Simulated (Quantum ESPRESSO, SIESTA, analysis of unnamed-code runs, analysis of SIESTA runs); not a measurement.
# CaF2 (Fm-3m):K_Ca, a ladder of methods on one cell (SIESTA), part 3 of 3

Question: at which Fermi levels does K_Ca in CaF2 (Fm-3m) change its charge, and how much of the answer depends on the k-points? The model is a cell of 81 host atoms with 1 Ca taken out and 1 K put in.

SIESTA 5.4.2; SIESTA numerical-orbital DFT, PBEsol, DZP basis, PseudoDojo 0.4.1 potentials converted to PSML; charged supercells in a uniform background, point-charge correction with alignment at far sites.

So far. Step 2 (Band edges): The gap at this level is 6.52 eV. Step 3 (Relaxing each charge state): Against the host's sites the lattice moves most at charge −1 (0.19 Å); the smallest move among the states is 0.17 Å.

## 4. Corrections and levels

A charged cell interacts with its images and the background. The point-charge term, screened by the static dielectric constant, takes that out, and the potential far from the defect is aligned with the host's.

By state, in eV; the first energy still holds the atoms taken out or put in:

```
charge  moment (μB)  energy over the host, electrons at the valence top  point-charge term  potential shift at far sites  its spread  correction
    −1            0                                             241.650              0.247                        -0.057       0.006       0.303
     0            1                                             241.617              0.000                             -           -       0.000
```

Potentials at atomic sites for charge −1, some of the atoms; distances and the model charge refer to the site on which the defect was built:

```
atom  distance from that site (Å)  potential less the host's (eV)  point-charge model (eV)
 F45                        2.567                           0.406                    0.222
Ca70                        3.887                           0.004                    0.016
Ca43                        3.893                           0.002                    0.015
 F24                        4.599                          -0.042                   -0.038
 F69                        4.601                          -0.053                   -0.038
  F9                        4.603                          -0.034                   -0.038
Ca10                        5.521                          -0.089                   -0.083
 F81                        6.004                          -0.121                   -0.069
Ca55                        6.747                          -0.148                   -0.083
 F62                        7.160                          -0.152                   -0.102
```

Over the charge states the far sites scatter by a standard deviation of up to 0.01 eV about the model once its mean shift is taken off, which is the uncertainty of the alignment.

So at this level: (0/−1) at 0.34 eV (0.03 without the correction), in a gap of 6.52 eV. Before or after the correction (0/−1) lies near a band edge or past it: the carrier may then sit in a band, where the correction doesn't apply, so this need not be the level of a bound state.

## 5. SIESTA, PBEsol, DZP, 2×2×2

The k-points change from one point at (¼, ¼, ¼) to 2×2×2 shifted by half a step on the same structures. A defect state disperses through its periodic images, and a carrier in a host band fills it differently at other k-points; both move the energies of the states that hold these electrons.

defect.fdf

```
SystemName                      KCa26F54
SystemLabel                     defect
NumberOfSpecies                 3
NumberOfAtoms                   81
%block ChemicalSpeciesLabel
  1   20 Ca
  2    9 F
  3   19 K
%endblock ChemicalSpeciesLabel
LatticeConstant                 1.0 Ang
%block LatticeVectors
     0.000474000     8.266131000     8.266131000
     8.266131000     0.000474000     8.266131000
     8.266131000     8.266131000     0.000474000
%endblock LatticeVectors
AtomicCoordinatesFormat         Fractional
%block AtomicCoordinatesAndAtomicSpecies
    -0.000863229     0.000776931     0.000747895  1
     0.249902670     0.250017240     0.250081482  2
[... 11 atom lines left out ...]
     0.243930129     0.576788364     0.576836394  2
[... 2 atom lines left out ...]
     0.243535716     0.577161585     0.935875478  2
[... 23 atom lines left out ...]
     0.602324623     0.577155783     0.576914664  2
[... 3 atom lines left out ...]
     0.422660507     0.397716210     0.756504508  2
[... 6 atom lines left out ...]
     0.332763320     0.667177874     0.666863925  3
[... 1 atom line left out ...]
     0.423029374     0.756666131     0.756150141  2
[... 26 atom lines left out ...]
     0.750198173     0.750037871     0.749636693  2
%endblock AtomicCoordinatesAndAtomicSpecies
%block kgrid.MonkhorstPack
    2   0   0  0.50
    0   2   0  0.50
    0   0   2  0.50
%endblock kgrid.MonkhorstPack
XC.Functional                   GGA
XC.Authors                      PBEsol
PAO.BasisSize                   DZP
PAO.EnergyShift                 0.005 Ry
Mesh.Cutoff                     300 Ry
NetCharge                       -1.0
OccupationFunction              FD
ElectronicTemperature           0.01 eV
MaxSCFIterations                150
SCF.MustConverge                true
SCF.Mixer.Method                Pulay
SCF.Mixer.Weight                0.2
SCF.Mixer.History               10
SCF.DM.Tolerance                1.0e-4
SCF.H.Tolerance                 1.0e-3 eV
WriteForces                     true
Charge.Mulliken                 end
SaveRho                         true
SaveElectrostaticPotential      true
Charge.Hirshfeld                end
Charge.Voronoi                  end
```

Started as:

```sh
$ OMP_NUM_THREADS=1 siesta defect.fdf > defect.out
```

Log:

```text
Version         : 5.4.2

                           ***********************
                           *  WELCOME TO SIESTA  *
                           ***********************

[...]
reinit: Reading from file defect.fdf

reinit: -----------------------------------------------------------------------
reinit: System Name: KCa26F54
reinit: -----------------------------------------------------------------------
reinit: System Label: defect
reinit: -----------------------------------------------------------------------

initatom: Reading input for the pseudopotentials and atomic orbitals ----------
Species number:   1 Atomic number:   20 Label: Ca
Species number:   2 Atomic number:    9 Label: F
Species number:   3 Atomic number:   19 Label: K

[... pseudopotential checks and orbital generation ...]

prinput: Basis input

PAO.BasisType split

%block ChemicalSpeciesLabel
    1   20 Ca                      # Species index, atomic number, species label
    2    9 F                       # Species index, atomic number, species label
    3   19 K                       # Species index, atomic number, species label
%endblock ChemicalSpeciesLabel

%block PAO.Basis                 # Define Basis set
# WARNING: This information might be incomplete!
Ca                    4                    # Species label, number of l-shells
 n=3   0   1                         # n, l, Nzeta
   3.400
   1.000
 n=4   0   2                         # n, l, Nzeta
   9.113      6.702
   1.000      1.000
 n=3   1   1                         # n, l, Nzeta
   3.897
[...]
F                     2                    # Species label, number of l-shells
[...]
3.462      2.100
[...]
3    0.007967   -0.009400   -0.001205
[...]
80    0.004097    0.000928   -0.000551
    81    0.013379    0.003140   -0.003967
   Tot   -0.082234   -0.002266   -0.000578
   Max    0.017104
   Res    0.005408    sqrt( Sum f_i^2 / 3N )
   Max    0.017104    constrained
[...]
Stress tensor Voigt[x,y,z,yz,xz,xy] (kbar):       -2.36       -2.30       -2.29       -0.10       -0.12       -0.10
(Free)E + p*V (eV/cell)   -64386.6027
Target enthalpy (eV/cell)   -64388.2364
[...]
siesta: Final energy (eV):
siesta:  Band Struct. =  -13709.219226
siesta:       Kinetic =   33520.257670
siesta:       Hartree =   16671.879930
siesta:         Exch. =  -12454.215358
siesta:         Corr. =    -911.602915
siesta:   Exch.-corr. =  -13365.818272
siesta:  Ion-electron =  -66377.015769
siesta:       Ion-ion =  -34837.539977
siesta:         Total =  -64388.236419
siesta:         Fermi =      -7.373789
[...]
siesta: Stress tensor (static) (eV/Ang**3):
siesta:    -0.001476   -0.000061   -0.000074
siesta:    -0.000061   -0.001432   -0.000061
siesta:    -0.000074   -0.000061   -0.001431
[...]
siesta: Cell volume =       1129.534472 Ang**3
[...]
siesta: Pressure (static):
siesta:                Solid            Molecule  Units
siesta:           0.00001575          0.00001501  Ry/Bohr**3
siesta:           0.00144635          0.00137815  eV/Ang**3
siesta:           2.31730790          2.20803400  kBar
[...]
mulliken: Qtot =      648.000

Mulliken Atomic Populations:
Atom #   charge [q] valence [e]  Species
     1     1.296915    8.703085  Ca
     2    -0.650597    7.650597  F
     3    -0.653121    7.653121  F
     4     1.297279    8.702721  Ca
     5    -0.650667    7.650667  F
[...]
7     1.296703    8.703297  Ca
[...]
52     0.546660    8.453340  K
[...]
76     1.297453    8.702547  Ca
[...]
79     1.296806    8.703194  Ca
    80    -0.652982    7.652982  F
    81    -0.650671    7.650671  F
 Total    -1.000000

[...]
Job completed
```

On the kept structures the largest force at this level is 0.04 eV/Å, so they are close to rest here too.

By state, in eV; the first energy still holds the atoms taken out or put in:

```
charge  moment (μB)  energy over the host, electrons at the valence top  point-charge term  potential shift at far sites  its spread  correction
    −1            0                                             241.648              0.247                        -0.057       0.006       0.304
     0            1                                             241.590              0.000                             -           -       0.000
```

Against the first level the gap goes from 6.52 to 6.52 eV, and the level that moves most, (0/−1), from 0.34 to 0.36 eV. Both gaps come from the dense mesh of the unit cell, so this step does not test the gap.

## 6. Side by side

Gap and levels in eV, each above its own valence top:

```
           level of method   gap  (0/−1)           runs
SIESTA, PBEsol, DZP, k = ¼  6.52    0.34    relaxations
SIESTA, PBEsol, DZP, 2×2×2  6.52    0.36  single points
```

## 7. What came out

```json
{
 "gap of the host (SIESTA, PBEsol)": "6.52 eV",
 "level (0/minus 1), SIESTA, PBEsol, DZP, k = ¼": "0.34 eV above the valence top, near a band edge before or after the correction",
 "level (0/minus 1), SIESTA, PBEsol, DZP, 2×2×2": "0.36 eV above the valence top, near a band edge before or after the correction"
}
```

At the level trusted most (SIESTA, PBEsol, DZP, 2×2×2) the charge changes at 0.36 eV (0/−1) above the valence top, in a gap of 6.52 eV. Without the point-charge correction (0/−1) would lie near a band edge or past it, so the depth rests on a correction that holds for a bound carrier alone. At charge 0, 54 % of the majority spin on the atoms lies within 4 Å of the centre, against 15 % for an even spread over the atoms of the kind that holds most of it, between a bound and a band state. Formation energies are not given at the first level: a reference phase is missing there, or was set aside because this basis describes it badly (a cell off by over 15 % in volume, or a metal left under stress). Only the charges −1 and 0 were placed; others may be stable too. SIESTA's default basis gives Ca and K no d functions, which their compounds' conduction bands and lattices need. Limits: PBEsol makes the gap too small and tends to spread out bound carriers.

[Logs are printed without paths, hosts, clocks, repeated set-up lines and the standing remarks that a program may print on its own settings, such as how far it seeks lower states.]

[Hosts, paths, dates, database ids (printed as entryN), source tags and the programs' standing remarks are cut or masked in the printed files.]

[For some hosts the program warned that the k-mesh of the response run may be too coarse for force constants and the static dielectric constant; such warnings are not shown here.]

[Charge tables in the logs are Mulliken or Hirshfeld populations, whose sizes and signs can differ; where basis functions stand at a vacancy, SIESTA counts their charge against the missing atom's valence.]

[In relaxation paths of CP2K, step 0 can be the structure after the first move, since the trajectory file begins there, and the last row can be the final structure solved once more.]

[This study's Quantum ESPRESSO runs used version 7.5.]
